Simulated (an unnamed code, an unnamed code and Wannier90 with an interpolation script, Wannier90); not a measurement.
## G0W0 band structure of CaH2O2 (Portlandite)

Aim: the G0W0 bands of CaH2O2 (Portlandite) along the symmetry lines, with the gap off the mesh.

Main program and level: unnamed code; LDA, Wannier functions and G0W0, plane waves, PAW.

### 1. The starting structure

Symmetry: P-3m1, No. 164, trigonal system. Conventional cell: a = 3.589 Å, b = 3.589 Å, c = 4.911 Å, α = 90.00°, β = 90.00°, γ = 120.00°. Nearest to Ca lie 6 O at 2.36 Å. Nearest to H lie 1 O at 0.98 Å. Nearest to O lie 1 H at 0.98 Å and 3 Ca at 2.36 Å. Farther neighbours and most contacts between anions are not listed.

Geometry: measured cell, ions relaxed with LDA. The runs that relaxed it are not among those shown. The default PAW set here is soft_2. Its files were made with PBE.

### 2. LDA bands

Levels along a band path, at the cheap level, show where the edges lie and whether the meshes to come will hold them.

This step: DFT, LDA, plane waves, PAW.

File input.yaml:

```yaml
crystal:
  lattice:
    - [3.589, 0.0, 0.0]
    - [-1.7945, 3.1081651742, 0.0]
    - [0.0, 0.0, 4.911]
  atoms:
    - { symbol: Ca, position: [0.0, 0.0, 0.0] }
    - { symbol: H, position: [0.3333333333, 0.6666666667, 0.5726489655] }
    - { symbol: H, position: [0.6666666667, 0.3333333333, 0.4273510345] }
    - { symbol: O, position: [0.3333333333, 0.6666666667, 0.7715782124] }
    - { symbol: O, position: [0.6666666667, 0.3333333333, 0.2284217876] }
kpoints:
  mp_grid: { grid: [6, 6, 4] }
  band_path:
    path:
      - [[0.0, 0.0, 0.0], [0.5, 0.0, 0.0], [0.33333333, 0.33333333, 0.0], [0.0, 0.0, 0.0], [0.0, 0.0, 0.5], [0.5, 0.0, 0.5], [0.33333333, 0.33333333, 0.5], [0.0, 0.0, 0.5]]
      - [[0.5, 0.0, 0.5], [0.5, 0.0, 0.0]]
      - [[0.33333333, 0.33333333, 0.5], [0.33333333, 0.33333333, 0.0]]
    npoints: 10
hamiltonian:
  xc: lda
scf:
  occupations: { method: fermi_dirac, width: 0.02 }
  n_extra_bands: 30
output:
  eigenvalues: true
  fatbands: true
  write_density: true
  write_potential: true
  elf: true
  volumetric_format: npy
```

Started as:

```console
$ dft run input.yaml --threads 8 --pin off --max-ram 18432MiB --backend cpu --events-out ev --progress --plain --runs-dir out
```

Numbers of over 12 decimals in the logs are rounded to 6 here.

What it wrote:

```text
scf.n_extra_bands = 30 over 12 filled bands (N_el = 24.0): the run solves 42 bands
Engine: dft, aarch64-unknown-linux-gnu
Pseudopotentials: kind: paw
Pseudopotential: Ca, paw, valence charge 10, recommended cutoff 420 eV (normal), Ca.paw
Pseudopotential: H, paw, valence charge 1, recommended cutoff 420 eV (normal), H.paw
Pseudopotential: O, paw, valence charge 6, recommended cutoff 420 eV (normal), O.paw
Functional definition: SPW92
  exchange = slater_x
  correlation = pw_c
Crystal: 5 atoms, lattice volume = 54.783 Å³
Basis set: ecut = 420 eV, 1055 PW (Γ)
Bands: 42, of which v1, the nominal top of the filled ones, is band 12 counted from 1 (11 counted from 0)
Symmetry: 12 space group operations
Space group: P-3m1 (ITA 164), of the structure as read, at distance tolerance 3.8e-5 Å
k-points: 24 of 144
Non-local potential: Ca, projectors of the file, l = 0: 3, l = 1: 2, l = 2: 2
Non-local potential: H, projectors of the file, l = 0: 2, l = 1: 1
Non-local potential: O, projectors of the file, l = 0: 2, l = 1: 2, l = 2: 1
PAW form: soft (Blöchl's): semilocal exchange-correlation on the pseudo side does not see the compensation charge
PAW frozen core: Ca, regenerated for the run's functional, and the local potential with it (the file was generated under x = pbe(κ = 0.804, μ = 0.219515), c = pbe(β = 0.066725))
PAW frozen core: O, regenerated for the run's functional, and the local potential with it (the file was generated under x = pbe(κ = 0.804, μ = 0.219515), c = pbe(β = 0.066725))
PAW one-centre angular grid: Ca, 110 points (default); XC on 64 Gauss nodes
PAW one-centre angular grid: H, 110 points (default); XC on 64 Gauss nodes
PAW one-centre angular grid: O, 110 points (default); XC on 64 Gauss nodes
Initial density: superposition of atomic densities (neutral atoms: chi_scale 0, normalization atom), corrected by the library's trained network
Initial wavefunctions: pseudopotential atomic-orbital guess
Functional: x = slater, c = lda
SCF iter   1: F=—  HF=-2919.014688 eV  |F-HF|=—  |Δ(HF+E_count)|=         —  Δρ=1.27e-2  dr2=7.67e-2  ethr=1.77e-3  ⟨swp⟩=5.4  Hψ=4722  notcnv=0  defer=387
preconditioner: auto → none  [insulator: Δε(μ)=3.703 eV  Ē_g=29.205 eV  σ=0.020 eV  W_gap=1.00  n_scr=8 (ndim 8)  ℏωp=23.5 eV  f_vac=0.058  D(μ)=0.00/eV (n_scr^D=0)  ε∞_Penn≈1.6]
SCF iter   2: F=—  HF=-2918.993696 eV  |F-HF|=—  |Δ(HF+E_count)|=   2.10e-2  Δρ=7.59e-3  dr2=1.75e-2  ethr=3.19e-4  ⟨swp⟩=2.9  Hψ=1561  notcnv=0  defer=524
SCF iter   3: F=—  HF=-2918.988898 eV  |F-HF|=—  |Δ(HF+E_count)|=   4.80e-3  Δρ=2.44e-3  dr2=2.05e-3  ethr=7.29e-5  ⟨swp⟩=2.0  Hψ=842  notcnv=0  defer=524
SCF iter   4: F=—  HF=-2918.988291 eV  |F-HF|=—  |Δ(HF+E_count)|=   6.07e-4  Δρ=5.97e-4  dr2=7.73e-5  ethr=8.53e-6  ⟨swp⟩=2.3  Hψ=629  notcnv=0  defer=524
SCF iter   5: F=—  HF=-2918.988266 eV  |F-HF|=—  |Δ(HF+E_count)|=   2.47e-5  Δρ=1.03e-4  dr2=2.08e-6  ethr=3.22e-7  ⟨swp⟩=2.5  Hψ=625  notcnv=0  defer=524
SCF iter   6: F=-2918.988266 eV  HF=-2918.988266 eV  |F-HF|=4.45e-9  |Δ(HF+E_count)|=   6.25e-7  Δρ=9.05e-6  dr2=2.10e-8  ethr=4.17e-10  ⟨swp⟩=9.8  Hψ=6346  notcnv=0
SCF 1 converged in 6 iterations: F = -2918.988266 eV  dr2 = 2.10e-8
[...]
NSCF: frozen V_eff on 93 k-points
SCF converged after 6 iterations
Free energy (F): -2918.988266 eV
Harris-Foulkes:  -2918.988266 eV  (|F-HF|=4.45e-9)
Internal energy: -2918.988266 eV  (E = F + TS)
E sigma→0 (E₀):  -2918.988266 eV
Fermi energy:    4.460817 eV
--- Per-component energies (eV) ---
  E_band       = -210.532686
  E_kinetic    = 654.504819
  E_local      = -1684.867538  (includes V_loc(G=0)·N_el)
  E_nonlocal   = 170.345111
  E_hartree    = 585.377154
  E_xc         = -297.985658
  E_vxc        = -379.701372  (∫ρ·V_xc dr)
  E_paw        = -1112.204380  (= ΣΔE_a)
  E_vpaw       = -141.573761  (= ΣTr[D̂ρ^β])
  E_aug_tail   = 0.002685  (compensation charges beyond the density's cutoff)
  E_ewald      = -1234.637467
  E_core_change = 0.477009  (= ΣΔE_core)
  E_smearing   = -0.000000  (= −TS)
  E_closure    = -0.000000  (closes the sum)
  Σ components = -2918.988266   (vs F -2918.988266, Δ=0.00e0)
--- Band table (eV; the first three rows and the last of 24) ---
  k-point 0: bands = [... 8 lower, 1.3430, 1.3430, 2.5262, 2.5262, 6.3805, 10.0884, 10.4361, 10.4361, ... 26 higher]
  k-point 1: bands = [... 8 lower, 1.4058, 1.4058, 2.4403, 2.4403, 7.0153, 9.8436, 10.3508, 10.3508, ... 26 higher]
  k-point 2: bands = [... 8 lower, 1.4806, 1.4806, 2.3429, 2.3429, 7.8762, 9.5814, 10.2689, 10.2689, ... 26 higher]
  k-point 23: bands = [... 8 lower, 1.4289, 1.4289, 1.4466, 1.7038, 10.3836, 10.3836, 10.6486, 11.2886, ... 26 higher]
```

Run time: 1.3 s. Hardware: 8 threads of Arm Neoverse V2, shared host; peak memory 0.41 GiB; 8.9 s of CPU time.

The column dr2 measures how far the density is from self-consistency, as an energy; F and HF (Harris–Foulkes) agree once it is small.

This step gave:

| Quantity | Value |
| --- | --- |
| filled bands | 12 |
| gap | 3.854 eV |
| valence top at | Γ |
| conduction bottom at | Γ |
| least direct gap | 3.854 eV |

The gap is direct, at Γ.

The electronic bands at the labelled points (eV, zero at the top of the highest nominally filled band):

| point | band 9 | band 10 | band 11 | band 12 | band 13 | band 14 | band 15 | band 16 |
| --- | --- | --- | --- | --- | --- | --- | --- | --- |
| Γ | -1.18 | -1.18 | 0.00 | 0.00 | 3.85 | 7.56 | 7.91 | 7.91 |
| halfway | -1.24 | -1.01 | -0.93 | -0.26 | 5.25 | 6.66 | 7.47 | 8.45 |
| M | -2.00 | -0.88 | -0.69 | -0.66 | 5.91 | 7.05 | 7.35 | 9.10 |
| halfway | -1.86 | -1.14 | -0.95 | -0.36 | 6.25 | 6.97 | 7.17 | 9.07 |
| K | -1.65 | -1.27 | -1.27 | -0.21 | 6.60 | 7.00 | 7.00 | 9.06 |
| halfway | -1.26 | -1.07 | -1.03 | -0.29 | 5.57 | 6.79 | 7.10 | 8.71 |
| Γ | -1.18 | -1.18 | 0.00 | 0.00 | 3.85 | 7.56 | 7.91 | 7.91 |
| halfway | -1.12 | -1.12 | -0.09 | -0.09 | 4.49 | 7.32 | 7.82 | 7.82 |
| A | -1.05 | -1.05 | -0.18 | -0.18 | 5.35 | 7.06 | 7.74 | 7.74 |
| halfway | -0.97 | -0.91 | -0.76 | -0.33 | 5.83 | 7.09 | 7.69 | 8.36 |
| L | -1.35 | -0.99 | -0.95 | -0.35 | 6.75 | 7.38 | 8.00 | 8.68 |
| halfway | -1.28 | -1.12 | -0.85 | -0.63 | 7.11 | 7.73 | 8.22 | 8.54 |
| H | -1.10 | -1.10 | -1.08 | -0.82 | 7.86 | 7.86 | 8.12 | 8.76 |
| halfway | -1.08 | -0.84 | -0.71 | -0.51 | 6.06 | 7.25 | 7.55 | 8.45 |
| A | -1.05 | -1.05 | -0.18 | -0.18 | 5.35 | 7.06 | 7.74 | 7.74 |
| jump to L | -1.35 | -0.99 | -0.95 | -0.35 | 6.75 | 7.38 | 8.00 | 8.68 |
| halfway | -1.71 | -0.90 | -0.87 | -0.44 | 6.28 | 7.12 | 7.61 | 9.07 |
| M | -2.00 | -0.88 | -0.69 | -0.66 | 5.91 | 7.05 | 7.35 | 9.10 |
| jump to H | -1.10 | -1.10 | -1.08 | -0.82 | 7.86 | 7.86 | 8.12 | 8.76 |
| halfway | -1.46 | -1.18 | -1.18 | -0.42 | 7.08 | 7.33 | 7.33 | 8.99 |
| K | -1.65 | -1.27 | -1.27 | -0.21 | 6.60 | 7.00 | 7.00 | 9.06 |

Electrostatic potential energy in the ac plane at fractional y = 0.333, with atoms of H and O within 0.2 Å of it. With pseudopotentials it is smooth inside the atoms' cores, unlike the true potential.

Ten even steps from '0' (-39 eV) to '9' (9 eV), each cell a mean:
```
88888999999999
98888999999999
99999999999999
99999999999999
99999999999999
99999999999999
99999999999999
99999999999999
99999999888999
99999998624899
99999998301799
99999998402799
99999997201589
99999994000279
99999993000279
99999995100389
98888998645799
88888999989999
88778899999999
```
Columns run along a (3.6 Å; values clipped at the 3rd and 97th percentile), rows up along c (4.9 Å). Atoms in or near the plane, at fractional coordinates: H at (0.67, 0.43), O at (0.67, 0.23).

Valence density in the ac plane at fractional y = 0.333, with atoms of H and O within 0.2 Å of it. It is the smooth field of the valence electrons, not physical close to the nuclei.

Values in e/Å³, 19 rows by 14 columns, each cell a mean:
```
0.2 0.2 0.3 0.3 0.2 0.1 0.1 0.1 0.1 0.1 0.1 0.1 0.1 0.1
0.2 0.2 0.3 0.3 0.2 0.1 0.1 0.0 0.0 0.0 0.0 0.0 0.1 0.1
0.2 0.2 0.3 0.3 0.2 0.1 0.1 0.0 0.0 0.0 0.0 0.0 0.1 0.1
0.2 0.2 0.3 0.3 0.2 0.1 0.1 0.0 0.0 0.0 0.0 0.0 0.1 0.1
0.2 0.2 0.3 0.2 0.2 0.1 0.1 0.0 0.0 0.0 0.0 0.0 0.1 0.1
0.1 0.2 0.2 0.2 0.1 0.1 0.1 0.0 0.0 0.0 0.0 0.0 0.0 0.1
0.1 0.1 0.1 0.1 0.1 0.1 0.0 0.0 0.0 0.0 0.0 0.0 0.0 0.1
0.1 0.1 0.1 0.1 0.1 0.0 0.0 0.0 0.1 0.1 0.1 0.1 0.0 0.0
0.0 0.0 0.0 0.0 0.0 0.0 0.1 0.1 0.1 0.2 0.2 0.1 0.1 0.0
0.0 0.0 0.0 0.0 0.0 0.0 0.1 0.2 0.4 0.7 0.6 0.3 0.1 0.1
0.0 0.0 0.0 0.0 0.0 0.1 0.1 0.4 1.0 1.7 1.3 0.5 0.2 0.1
0.1 0.0 0.0 0.0 0.1 0.1 0.2 0.7 1.4 2.2 1.9 0.9 0.4 0.2
0.1 0.0 0.0 0.0 0.1 0.2 0.4 1.2 2.6 3.7 3.2 1.6 0.7 0.3
0.1 0.1 0.0 0.0 0.1 0.2 0.6 2.1 4.6 6.2 5.6 3.0 1.1 0.4
0.1 0.1 0.1 0.1 0.1 0.2 0.7 2.4 5.4 7.1 6.5 3.5 1.2 0.4
0.1 0.1 0.1 0.1 0.1 0.2 0.5 1.8 3.8 5.2 4.7 2.5 1.0 0.4
0.1 0.1 0.1 0.1 0.1 0.2 0.3 0.8 1.4 1.9 1.7 1.0 0.5 0.2
0.1 0.2 0.2 0.2 0.2 0.1 0.2 0.3 0.5 0.6 0.6 0.4 0.2 0.2
0.2 0.2 0.3 0.3 0.2 0.1 0.1 0.1 0.2 0.2 0.2 0.2 0.1 0.1
```
Columns run along a (3.6 Å), rows up along c (4.9 Å). Atoms in or near the plane, at fractional coordinates: H at (0.67, 0.43), O at (0.67, 0.23).

### 3. Overlaps and projections on 12×12×8

This step: overlaps and projections of LDA states for Wannier90, plane waves, PAW.

input.yaml, the sections that differ from step 2:

```yaml
kpoints:
  mp_grid: { grid: [6, 6, 4] }
scf:
  occupations: { method: fixed }
  n_extra_bands: 30
output:
  wannier:
    kmesh: [12, 12, 8]
    projections:
      - { species: Ca, l: s, shell: 4 }
      - { species: H, l: s, shell: 1 }
      - { species: O, l: p, shell: 2 }
    minimise: false
    seedname: w
    disentanglement: { window: [0.37, 20.42], frozen_window: [0.37, 8.38] }
# crystal, hamiltonian: as in step 2
```

What it wrote:

```text
[...]
Crystal: 5 atoms, lattice volume = 54.783 Å³
Basis set: ecut = 420 eV, 1055 PW (Γ)
Bands: 42, of which v1, the nominal top of the filled ones, is band 12 counted from 1 (11 counted from 0)
Symmetry: 12 space group operations
[...]
k-points: 24 of 144
[...]
--- Band table (eV; the first three rows and the last of 24) ---
  k-point 0: bands = [... 8 lower, 1.3430, 1.3430, 2.5262, 2.5262, 6.3806, 10.0883, 10.4361, 10.4361, ... 26 higher]
  k-point 1: bands = [... 8 lower, 1.4058, 1.4058, 2.4403, 2.4403, 7.0153, 9.8435, 10.3507, 10.3507, ... 26 higher]
  k-point 2: bands = [... 8 lower, 1.4807, 1.4807, 2.3429, 2.3429, 7.8763, 9.5814, 10.2688, 10.2688, ... 26 higher]
  k-point 23: bands = [... 8 lower, 1.4290, 1.4290, 1.4466, 1.7038, 10.3835, 10.3835, 10.6486, 11.2886, ... 26 higher]
[key lines of the parts left out:]
SCF converged after 6 iterations
Free energy (F): -2918.988266 eV
Fermi energy:    2.526245 eV
```

Elapsed: 6.9 s, on 8 threads; peak memory 1.2 GiB; 33 s of CPU time.

(Part 1 of 3 ends here.)

[Paths, hosts, dates, memory and timing lines, banners, echoed tables and standing remarks are left out of the program output.]

[Logs are printed without paths, hosts, clocks, repeated set-up lines and the standing remarks that a program may print on its own settings, such as how far it seeks lower states.]

[Runs of the session that timed out or met a known fault of the program may be left out.]

[Hosts, paths, dates, database ids (printed as entryN), source tags and the programs' standing remarks are cut or masked in the printed files.]
